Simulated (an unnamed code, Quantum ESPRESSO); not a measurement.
## Bands by layer and vacuum level of monolayer T-MoS2

How far below the vacuum do the levels of monolayer T-MoS2 lie, and where along the normal do they sit?

Main program and level: the unnamed code and Quantum ESPRESSO 7.5; DFT, PBE, plane-wave PAW, default files, scalar-relativistic, in the first sound run; inputs show where later runs differ.

The database entry behind the starting cell has ideal inner coordinates that were not refined, so it need not match the best structure at ambient conditions.

## 1. Starting point

Symmetry: R-3m, No. 166, trigonal system. Conventional cell: a = 3.171 Å, b = 3.171 Å, c = 18.345 Å, α = 90.00°, β = 90.00°, γ = 120.00°. Mo has 6 S at 2.39 Å nearest. Nearest to S lie 3 Mo at 2.39 Å. Farther neighbours and most contacts between anions are not listed.

## 2. The crystal that the slab is cut from

The crystal itself, as given and without relaxation, is the reference for what the surface changes.

The input, input.yaml:

```yaml
crystal:
  lattice:
    - [1.5855, 0.9153888518, 6.1149966667]
    - [-1.5855, 0.9153888518, 6.1149966667]
    - [0.0, -1.8307777036, 6.1149966667]
  atoms:
    - { symbol: Mo, position: [0.0, 0.0, 0.0] }
    - { symbol: S, position: [0.25, 0.25, 0.25] }
    - { symbol: S, position: [0.75, 0.75, 0.75] }
kpoints:
  mp_grid: { grid: [8, 8, 8] }
scf:
  occupations: { method: fermi_dirac, width: 0.02 }
  n_extra_bands: 4
hamiltonian:
  xc: pbe
  pseudopotentials: { kind: paw }
output:
  forces: true
  stress: true
```

Run with:

```console
> dft run input.yaml --threads 8 --pin off --max-ram 14336MiB --backend cpu --events-out ev --progress --plain --runs-dir out
```

Numbers of over 12 decimals in the logs are rounded to 6 here.

Log:

```text
basis.fft_grid_basis auto: the FFT boxes are laid along the combinations [[1, 0, -1], [0, 1, -1], [0, 0, 1]] of the cell's own vectors, 3.171, 3.171 and 6.383 Å long. The dense box has 24×24×45 points. Along the cell's own vectors, as sized, it would have 45×45×45, 3.52 times as many. Of the 12 symmetry operations that the crystal satisfies within crystal.symmetry.tolerance (time reversal apart; of a slab, those that [...]
scf.n_extra_bands = 4 over 13 filled bands (N_el = 26.0): the run solves 17 bands
Engine: dft, aarch64-unknown-linux-gnu
Pseudopotentials: kind: paw
Pseudopotential: Mo, paw, valence charge 14, recommended cutoff 420 eV (normal), Mo.paw
Pseudopotential: S, paw, valence charge 6, recommended cutoff 420 eV (normal), S.paw
Functional definition: PBE
  parameter kappa = 0.804
  parameter beta = 0.066725
  exchange = pbe_x(kappa = kappa, mu = beta*pi^2/3)
  correlation = pbe_c(beta = beta)
Crystal: 3 atoms, lattice volume = 53.250 Å³
Basis set: ecut = 420 eV, 1023 PW (Γ), FFT grids on a1−a3, a2−a3, a3, exchange–correlation on 48×48×90 points (8 copies of the dense FFT grid, shifted against one another)
Bands: 17, of which v1, the nominal top of the filled ones, is band 13 counted from 1 (12 counted from 0)
Symmetry: 12 space group operations
Space group: R-3m (ITA 166), of the structure as read, at distance tolerance 3.8e-5 Å
k-points: 65 of 512
Non-local potential: Mo, projectors of the file, l = 0: 3, l = 1: 2, l = 2: 2, l = 3: 1
Non-local potential: S, projectors of the file, l = 0: 2, l = 1: 2, l = 2: 2
PAW form: soft (Blöchl's): semilocal exchange-correlation on the pseudo side does not see the compensation charge
PAW one-centre angular grid: Mo, 590 points (default); XC on 64 Gauss nodes
PAW one-centre angular grid: S, 110 points (default); XC on 64 Gauss nodes
Initial density: superposition of atomic densities (neutral atoms: chi_scale 0, normalization atom), corrected by the library's trained network
Initial wavefunctions: pseudopotential atomic-orbital guess
Functional: x = pbe(κ = 0.804, μ = 0.219515), c = pbe(β = 0.066725)
SCF iter   1: F=—  HF=-6761.890880 eV  |F-HF|=—  |Δ(HF+E_count)|=         —  Δρ=6.26e-3  dr2=2.25e-2  ethr=1.77e-3  ⟨swp⟩=6.1  Hψ=6251  notcnv=0
preconditioner: auto → LDOS  [metal: Δε(μ)=0.042 eV  Ē_g=8.129 eV  σ=0.020 eV  W_gap=0.47  n_scr=16 (ndim 8)  ℏωp=21.6 eV  f_vac=0.014  D(μ)=1.59/eV (n_scr^D=10)  β→1.0]
SCF iter   2: F=—  HF=-6761.888990 eV  |F-HF|=—  |Δ(HF+E_count)|=   1.89e-3  Δρ=3.03e-3  dr2=7.51e-3  ethr=8.64e-5  ⟨swp⟩=2.5  Hψ=2601  notcnv=0
SCF iter   3: F=—  HF=-6761.887191 eV  |F-HF|=—  |Δ(HF+E_count)|=   1.80e-3  Δρ=4.03e-4  dr2=9.40e-5  ethr=2.89e-5  ⟨swp⟩=2.0  Hψ=1808  notcnv=0
SCF iter   4: F=—  HF=-6761.887193 eV  |F-HF|=—  |Δ(HF+E_count)|=   1.29e-6  Δρ=1.33e-4  dr2=6.48e-6  ethr=3.61e-7  ⟨swp⟩=2.0  Hψ=1770  notcnv=0
SCF iter   5: F=—  HF=-6761.887194 eV  |F-HF|=—  |Δ(HF+E_count)|=   1.60e-6  Δρ=2.18e-5  dr2=1.41e-7  ethr=2.49e-8  ⟨swp⟩=2.0  Hψ=1620  notcnv=0
SCF iter   6: F=-6761.887194 eV  HF=-6761.887194 eV  |F-HF|=6.14e-9  |Δ(HF+E_count)|=   1.79e-7  Δρ=5.39e-6  dr2=1.64e-8  ethr=3.85e-10  ⟨swp⟩=4.2  Hψ=3793  notcnv=0
SCF 1 converged in 6 iterations: F = -6761.887194 eV  dr2 = 1.64e-8
  greatest PAW one-centre occupation: 0.998 electrons in one spin orbital (limit 2), on the Mo atom at site 0 (counted from 0), in its partial waves of l = 0
SCF converged after 6 iterations
Free energy (F): -6761.887194 eV
Harris-Foulkes:  -6761.887194 eV  (|F-HF|=6.14e-9)
Internal energy: -6761.885012 eV  (E = F + TS)
E sigma→0 (E₀):  -6761.886103 eV
Entropy (-TS):   -0.002183 eV (-0.728 meV/atom)
Fermi energy:    11.206227 eV
--- Per-component energies (eV) ---
  E_band       = -154.851913
  E_kinetic    = 658.504132
  E_local      = -1978.940157  (includes V_loc(G=0)·N_el)
  E_nonlocal   = 199.704047
  E_hartree    = 762.679340
  E_xc         = -379.090176
  E_vxc        = -405.799795  (∫ρ·V_xc dr)
  E_paw        = -4401.801788  (= ΣΔE_a)
  E_vpaw       = -153.673779  (= ΣTr[D̂ρ^β])
  E_aug_tail   = 0.000040  (compensation charges beyond the density's cutoff)
  E_ewald      = -1622.940449
  E_smearing   = -0.002183  (= −TS)
  E_closure    = -0.000000  (closes the sum)
  Σ components = -6761.887194   (vs F -6761.887194, Δ=0.00e0)
--- Forces (eV/Å), atoms counted from 1 ---
  atom   1  Mo    -0.00000000     0.00000000     0.00000000
  atom   2  S      0.00000000    -0.00000000    -0.99533888
  atom   3  S     -0.00000000     0.00000000     0.99533888
  max |Σ_I F_I| component: 1.11e-16 eV/Å
--- Stress (GPa, compression-positive) ---
        6.647027       0.000000       0.000000
        0.000000       6.647027      -0.000000
        0.000000      -0.000000      10.605162
  P = ⅓ Tr σ = 7.9664 GPa (79.664 kbar)
```

Wall time 0.6 s (8 threads of Arm Neoverse V1, shared host); peak memory 0.4 GiB; 3.5 s of CPU time.

This step gave:

- free energy: -6761.8872 eV
- energy at zero smearing: -6761.8861 eV
- smearing term TS: 0.002183 eV
- Fermi energy: 11.21 eV
- symmetry operations: 12
- pressure: 7.966 GPa

The largest force, 1.00 eV/Å, shows that the atoms would still move at this level, mesh and basis. At 8.0 GPa the cell is away from the equilibrium volume of this level: left free, it would expand.

## 3. Relaxing the atoms

System of this step: MoS2. The cell holds 3 atoms: 2 S and 1 Mo. Cell: a = 3.171 Å, b = 3.171 Å, c = 18.057 Å, α = 90.0°, β = 90.0°, γ = 120.0°. It derives from MoS2. How the cell was made: sheets cut from a layered crystal; 1 sheet. Regions: L1, 1 atom (1 S); L2, 1 atom (1 Mo); L3, 1 atom (1 S). Vacuum lies along c.

Levels and vacuum steps follow bond lengths, so the atoms are relaxed first. A dispersion term is on.

The input, input.yaml:

```yaml
crystal:
  lattice:
    - [3.171, 0.0, 0.0]
    - [-1.5855, 2.746166555, 0.0]
    - [0.0, 0.0, 18.0574983333]
  atoms:
    - { symbol: S, position: [0.333333333, 0.666666667, 0.584660075] }
    - { symbol: Mo, position: [0.666666667, 0.333333333, 0.5] }
    - { symbol: S, position: [0.0, 0.0, 0.415339925] }
kpoints:
  mp_grid: { grid: [12, 12, 1] }
scf:
  occupations: { method: fermi_dirac, width: 0.02 }
  n_extra_bands: 8
hamiltonian:
  xc: pbe
  pseudopotentials: { kind: paw }
  dispersion: d3bj
output:
  forces: true
  write_potential: true
  volumetric_format: []
relax:
  f_tol: 0.03
  max_steps: 45
```

Log:

```text
[...]
Crystal: 3 atoms, lattice volume = 157.246 Å³
Basis set: ecut = 420 eV, 3049 PW (Γ), exchange–correlation on 48×48×250 points (8 copies of the dense FFT grid, shifted against one another)
Bands: 21, of which v1, the nominal top of the filled ones, is band 13 counted from 1 (12 counted from 0)
Symmetry: 12 space group operations
[...]
k-points: 19 of 144
[...]
SCF iter   1: F=—  HF=-6762.861399 eV  |F-HF|=—  |Δ(HF+E_count)|=         —  Δρ=4.13e-3  dr2=1.49e-2  ethr=1.77e-3  ⟨swp⟩=9.8  Hψ=2826  notcnv=0  defer=3
[...]
SCF iter   6: F=-6762.858170 eV  HF=-6762.858170 eV  |F-HF|=3.65e-8  |Δ(HF+E_count)|=   1.79e-6  Δρ=5.71e-6  dr2=1.00e-7  ethr=2.48e-9  ⟨swp⟩=9.2  Hψ=2866  notcnv=0
SCF 1 converged in 6 iterations: F = -6762.858170 eV  dr2 = 1.00e-7
[...]
relax step   1: F+E_penalty+E_count = -6762.85817011 eV  Δ(F+E_penalty+E_count) = +0.000e0 eV  max|allowed force component| = 9.754e-1 eV/Å  Δτ_max = 0.0000 Å  (6 SCF iters, dr2 threshold 2.25e-5 eV, accepted)
[...]
iter 1 solved again at ethr=1.57e-4 eV; its pass at ethr=3.10e-3 eV (dr2=4.09e-2 eV) is discarded
[...]
SCF iter   4: F=-6762.913974 eV  HF=-6762.913973 eV  |F-HF|=1.17e-6  |Δ(HF+E_count)|=   3.83e-5  Δρ=7.44e-5  dr2=5.15e-6  ethr=2.29e-7  ⟨swp⟩=11.7  Hψ=3337  notcnv=0
SCF 2 converged in 4 iterations: F = -6762.913974 eV  dr2 = 5.15e-6
relax step   2: F+E_penalty+E_count = -6762.91397413 eV  Δ(F+E_penalty+E_count) = -5.580e-2 eV  max|allowed force component| = 1.680e-1 eV/Å  Δτ_max = 0.0716 Å  (4 SCF iters, dr2 threshold 5.95e-5 eV, accepted)
SCF iter   1: F=—  HF=-6762.916228 eV  |F-HF|=—  |Δ(HF+E_count)|=         —  Δρ=5.68e-4  dr2=9.09e-4  ethr=3.61e-5  ⟨swp⟩=3.5  Hψ=1050  notcnv=0  defer=47
[...]
SCF iter   4: F=-6762.915869 eV  HF=-6762.915869 eV  |F-HF|=4.96e-8  |Δ(HF+E_count)|=   2.38e-7  Δρ=8.47e-6  dr2=1.24e-7  ethr=6.78e-9  ⟨swp⟩=12.0  Hψ=2860  notcnv=0
SCF 3 converged in 4 iterations: F = -6762.915869 eV  dr2 = 1.24e-7
relax step   3: F+E_penalty+E_count = -6762.91586904 eV  Δ(F+E_penalty+E_count) = -1.895e-3 eV  max|allowed force component| = 1.471e-3 eV/Å  Δτ_max = 0.0113 Å  (4 SCF iters, dr2 threshold 1.76e-6 eV, accepted)
[...]
SCF iter   2: F=-6762.915869 eV  HF=-6762.915869 eV  |F-HF|=2.02e-8  |Δ(HF+E_count)|=   8.15e-5  Δρ=3.38e-6  dr2=1.22e-8  ethr=3.85e-10  ⟨swp⟩=8.3  Hψ=2618  notcnv=0
SCF 4 converged in 2 iterations: F = -6762.915869 eV  dr2 = 1.22e-8
relax step   4: F+E_penalty+E_count = -6762.91586910 eV  Δ(F+E_penalty+E_count) = -6.651e-8 eV  max|allowed force component| = 1.577e-3 eV/Å  Δτ_max = 0.0000 Å  (2 SCF iters, accepted)
NSCF: frozen V_eff on 19 k-points
the band table was solved once a step of the walk had ended and its energy, with any forces and stress, was formed, with the checks that follow a solve (3429 applications of the Hamiltonian). They found nothing against the state; the energy, forces and stress were not computed again (output.eigenvalues in the input reference)
WARN: The input density's exchange-correlation potential varies sharply where the density is thin. Do not read a vacuum level from v_tot or v_xc, or from such a field of the output density. On a cell that repeats whose density bears no net charge and no dipole along the vacuum's axis use v_es (v_loc + v_h of the components); under efield.dipole_correction with no amplitude use v_es + v_field, which holds any external [...]
SCF converged after 2 iterations
Free energy (F): -6762.915869 eV
[...]
Internal energy: -6762.913334 eV  (E = F + TS)
E sigma→0 (E₀):  -6762.914601 eV
Entropy (-TS):   -0.002535 eV (-0.845 meV/atom)
Fermi energy:    0.436046 eV
[...]
--- Forces (eV/Å), atoms counted from 1 ---
  atom   1  S     -0.00000000    -0.00000000     0.00157658
  atom   2  Mo     0.00000000     0.00000000     0.00000000
  atom   3  S     -0.00000000     0.00000000    -0.00157658
  max |Σ_I F_I| component: 1.16e-17 eV/Å
--- Band table (eV; the first three rows and the last of 19) ---
  k-point 0: bands = [... 9 lower, -2.5772, -0.5451, -0.4694, -0.4694, 0.2516, 0.2516, 3.6378, 3.6378, ... 4 higher]
  k-point 1: bands = [... 9 lower, -2.2262, -1.1347, -0.8583, -0.5510, 0.4716, 0.6200, 3.2801, 3.5811, ... 4 higher]
  k-point 2: bands = [... 9 lower, -2.5238, -1.7795, -1.3233, -0.6792, 0.7202, 1.0360, 2.8077, 3.5177, ... 4 higher]
  k-point 18: bands = [... 9 lower, -3.4618, -3.4618, -3.3296, 0.9034, 0.9034, 1.3006, 3.6586, 3.6586, ... 4 higher]
--- Relaxed structure (4 steps of the walk, 4 accepted, 0 SCFs on fresh bases) ---
  F+E_penalty+E_count = -6762.91586910 eV   max|allowed force component| = 1.577e-3 eV/Å
  atoms:
    - { symbol: S, position: [0.333333, 0.666667, 0.587997] }
    - { symbol: Mo, position: [0.666667, 0.333333, 0.5] }
    - { symbol: S, position: [-1.4062839112916195e-18, 0, 0.412003] }
```

Run time: 2 s. Hardware: 8 threads; peak memory 0.52 GiB; 13 s of CPU time.

The steps of the relaxation:

```
step  energy less that of the first step (eV)  largest force component (eV/Å)
   1                                   0.0000                          0.9754
   2                                  -0.0558                          0.1680
   3                                  -0.0577                          0.0015
   4                                  -0.0577                          0.0016
```

The run keeps the 12 symmetry operations that it works with, so distortions that break them were not tested.

The atoms that moved most (Å):

```
atom     dx     dy      dz  length
  S1  0.000  0.000   0.060   0.060
  S3  0.000  0.000  -0.060   0.060
```

The relaxed structure:

```xyz
3
Lattice="3.1710 0.0000 0.0000 -1.5855 2.7462 0.0000 0.0000 0.0000 18.0575" Properties=species:S:1:pos:R:3
S     0.0000    1.8308   10.6177
Mo    1.5855    0.9154    9.0287
S     0.0000    0.0000    7.4398
```

Numbers from this step:

* free energy: -6762.9159 eV
* energy at zero smearing: -6762.9146 eV
* smearing term TS: 0.002535 eV
* Fermi energy: 0.4360 eV
* work function, upper face: 5.091 eV
* work function, lower face: 5.091 eV

The relaxation ends 19 meV an atom lower, with a largest force component of 0.0016 eV/Å.

## 4. Bands by layer

The main run: bands along the zone's path, the projected DOS and the planar potential.

The input, input.yaml:

```yaml
crystal:
  lattice:
    - [3.1709999998, 0.0, 0.0]
    - [-1.5854999999, 2.7461665552, 0.0]
    - [0.0, 0.0, 18.0574983333]
  atoms:
    - { symbol: S, position: [0.3333333333, 0.6666666667, 0.587996587] }
    - { symbol: Mo, position: [0.6666666667, 0.3333333333, 0.5] }
    - { symbol: S, position: [0.0, 0.0, 0.412003413] }
kpoints:
  mp_grid: { grid: [12, 12, 1] }
scf:
  occupations: { method: fermi_dirac, width: 0.02 }
  n_extra_bands: 8
hamiltonian:
  xc: pbe
  pseudopotentials: { kind: paw }
output:
  forces: true
  write_potential: true
  volumetric_format: []
  efg: { contact_densities: true }
  dos:
    projected: true
    de: 0.05
    e_range: [-30, 12]
    method: { smearing: { sigma: 0.12, scheme: gaussian } }
  eigenstates:
    kpoints:
      - [0.33333333, 0.33333333, 0.0]
      - [0.31666667, 0.31666667, 0.0]
      - [0.3, 0.3, 0.0]
      - [0.28333333, 0.28333333, 0.0]
      - [0.26666667, 0.26666667, 0.0]
      - [0.25, 0.25, 0.0]
      # [... 40 more points ...]
      - [0.36666667, 0.26666667, 0.0]
      - [0.35, 0.3, 0.0]
    e_range: [-8.0, 6.0]
    unfold:
      supercell_matrix: [[1, 0, 0], [0, 1, 0], [0, 0, 1]]
      layers:
        axis: 3
        edges: [0.190488, 0.434003, 0.466773, 0.533227, 0.565997, 0.809511]
```

Log:

```text
[...]
Mo: output.efg is read without spin–orbit coupling, which moves field gradients at and beside such atoms by some per cent and up to a factor of two; PAW files take it under magnetization.noncollinear and magnetization.spin_orbit
[...]
Crystal: 3 atoms, lattice volume = 157.246 Å³
Basis set: ecut = 420 eV, 3049 PW (Γ), exchange–correlation on 48×48×250 points (8 copies of the dense FFT grid, shifted against one another)
Bands: 21, of which v1, the nominal top of the filled ones, is band 13 counted from 1 (12 counted from 0)
Symmetry: 12 space group operations
[...]
k-points: 19 of 144
[...]
SCF iter   1: F=—  HF=-6761.970345 eV  |F-HF|=—  |Δ(HF+E_count)|=         —  Δρ=3.25e-3  dr2=1.38e-2  ethr=1.77e-3  ⟨swp⟩=9.6  Hψ=2743  notcnv=0  defer=1
[...]
SCF iter   6: F=-6761.969258 eV  HF=-6761.969258 eV  |F-HF|=7.20e-8  |Δ(HF+E_count)|=   5.42e-7  Δρ=3.95e-6  dr2=1.55e-8  ethr=3.85e-10  ⟨swp⟩=18.5  Hψ=3490  notcnv=0
SCF 1 converged in 6 iterations: F = -6761.969258 eV  dr2 = 1.55e-8
[...]
SCF converged after 6 iterations
Free energy (F): -6761.969258 eV
[...]
Internal energy: -6761.966723 eV  (E = F + TS)
E sigma→0 (E₀):  -6761.967991 eV
Entropy (-TS):   -0.002535 eV (-0.845 meV/atom)
Fermi energy:    0.436048 eV
[...]
--- Forces (eV/Å), atoms counted from 1 ---
  atom   1  S     -0.00000000     0.00000000     0.10605326
  atom   2  Mo     0.00000000     0.00000000     0.00000000
  atom   3  S      0.00000000    -0.00000000    -0.10605326
  max |Σ_I F_I| component: 5.05e-29 eV/Å
--- PAW observables at the nuclei: V_zz in 10²¹ V/m², potentials from the cell's mean, atoms counted from 1 ---
  atom   1  S  V_zz =    -5.735555   η = 0.0000   by run symmetry: allowed
            electrostatic potential = -1625.094296 V   contact ρ = 19771.766136 e/Å³
  atom   2  Mo V_zz =   -10.192763   η = 0.0000   by run symmetry: allowed
            electrostatic potential = -6339.505596 V   contact ρ = 595254.148700 e/Å³
  atom   3  S  V_zz =    -5.735555   η = 0.0000   by run symmetry: allowed
            electrostatic potential = -1625.094296 V   contact ρ = 19771.766136 e/Å³
--- Band table (eV; the first three rows and the last of 19) ---
  k-point 0: bands = [... 9 lower, -2.5771, -0.5452, -0.4694, -0.4694, 0.2516, 0.2516, 3.6378, 3.6378, ... 4 higher]
  k-point 1: bands = [... 9 lower, -2.2262, -1.1347, -0.8583, -0.5511, 0.4716, 0.6200, 3.2801, 3.5811, ... 4 higher]
  k-point 2: bands = [... 9 lower, -2.5238, -1.7795, -1.3233, -0.6793, 0.7202, 1.0360, 2.8077, 3.5177, ... 4 higher]
  k-point 18: bands = [... 9 lower, -3.4617, -3.4617, -3.3296, 0.9034, 0.9034, 1.3006, 3.6586, 3.6586, ... 4 higher]
```

Wall time 2.3 s (8 threads); peak memory 0.59 GiB.

This step gave:

| Property | Result |
| --- | --- |
| free energy | -6761.9693 eV |
| energy at zero smearing | -6761.9680 eV |
| zero of energy | Fermi level |
| share of occupied states in no projected shell | 0.0106 of the occupied states in the window |
| DOS at the Fermi level | 1.947 states/eV/cell |

A(k,E), total over k along the path and E. Zero: Fermi level.

Values in eV⁻¹, 12 rows by 16 columns, each cell a mean:
```
1.21 0.42 0.30 0.94 1.44 1.57 1.58 1.60 1.24 1.29 1.41 0.80 0.71 0.89 0.78 1.23
0.30 1.18 1.37 0.87 0.54 0.35 0.20 0.26 0.68 0.62 0.27 0.53 0.90 0.89 0.66 0.27
1.20 0.68 0.60 0.93 0.66 0.31 0.20 0.25 0.57 1.07 1.54 1.40 1.04 1.12 1.49 1.38
1.60 1.64 1.26 1.02 1.39 1.70 1.57 1.68 1.47 0.95 0.40 0.22 0.18 0.21 0.54 1.41
0.17 0.27 0.72 1.01 1.00 1.31 2.68 1.90 0.95 0.45 0.24 0.22 0.24 0.66 0.69 0.19
0.10 0.12 0.23 0.74 1.13 1.65 0.74 1.33 1.66 1.76 1.69 1.55 1.35 0.53 0.15 0.10
0.21 0.46 0.93 0.87 1.64 1.22 0.87 1.01 1.33 1.03 1.10 1.06 1.33 1.44 0.61 0.22
1.98 1.53 1.39 1.59 1.17 1.06 1.64 1.27 1.19 1.34 1.05 1.05 0.79 0.92 1.48 1.95
1.17 1.95 1.68 1.27 0.76 0.96 0.59 0.84 0.86 1.07 1.24 1.27 1.29 1.46 1.84 1.23
2.13 1.34 1.65 1.62 1.27 0.33 0.17 0.22 0.74 1.41 1.41 1.02 1.15 1.11 1.10 2.05
0.59 0.78 0.35 0.18 0.33 0.78 0.83 0.83 0.57 0.24 0.51 0.85 0.44 0.60 0.93 0.64
0.09 0.09 0.07 0.06 0.06 0.09 0.12 0.10 0.07 0.06 0.08 0.25 0.65 0.50 0.17 0.09
```
Columns: k along the path (Å⁻¹) from 0 to 3.13; rows upwards: E (eV) from -7.7 to 3.36.

A(k,E), top over k along the path and E. Zero: Fermi level.

Values in eV⁻¹, 12 rows by 16 columns, each cell a mean:
```
0.20 0.07 0.05 0.20 0.36 0.45 0.48 0.47 0.34 0.31 0.32 0.19 0.17 0.20 0.15 0.20
0.04 0.15 0.21 0.19 0.13 0.09 0.06 0.07 0.17 0.13 0.05 0.06 0.09 0.09 0.09 0.04
0.11 0.06 0.07 0.13 0.13 0.08 0.05 0.06 0.13 0.21 0.21 0.11 0.04 0.06 0.13 0.13
0.24 0.27 0.24 0.23 0.32 0.43 0.50 0.47 0.34 0.18 0.06 0.03 0.02 0.03 0.08 0.21
0.03 0.05 0.11 0.15 0.16 0.23 0.42 0.32 0.18 0.09 0.05 0.05 0.07 0.16 0.14 0.03
0.02 0.03 0.06 0.22 0.30 0.33 0.12 0.24 0.35 0.38 0.38 0.40 0.38 0.14 0.04 0.02
0.06 0.15 0.30 0.25 0.39 0.30 0.23 0.26 0.34 0.30 0.34 0.28 0.34 0.40 0.18 0.06
0.59 0.44 0.37 0.38 0.24 0.17 0.26 0.20 0.21 0.28 0.23 0.25 0.18 0.24 0.44 0.58
0.33 0.54 0.41 0.30 0.15 0.16 0.09 0.13 0.16 0.25 0.30 0.31 0.30 0.35 0.49 0.35
0.59 0.34 0.41 0.35 0.25 0.06 0.03 0.04 0.15 0.29 0.35 0.29 0.36 0.34 0.31 0.57
0.16 0.22 0.09 0.04 0.07 0.16 0.17 0.17 0.12 0.05 0.12 0.22 0.12 0.16 0.26 0.17
0.02 0.02 0.02 0.01 0.01 0.02 0.02 0.02 0.01 0.01 0.02 0.06 0.17 0.13 0.05 0.03
```
Columns: k along the path (Å⁻¹) from 0 to 3.13; rows upwards: E (eV) from -7.7 to 3.36.

(Continued in part 2 of 6.)

[Logs are printed without paths, hosts, clocks, repeated set-up lines and the standing remarks that a program may print on its own settings, such as how far it seeks lower states.]

[Hosts, paths, dates, database ids (printed as entryN), source tags and the programs' standing remarks are cut or masked in the printed files.]

[Maps of the electrostatic potential energy from the unnamed code leave out the sawtooth potential of an applied field or a dipole correction, so their vacuum need not be flat; work functions include it.]
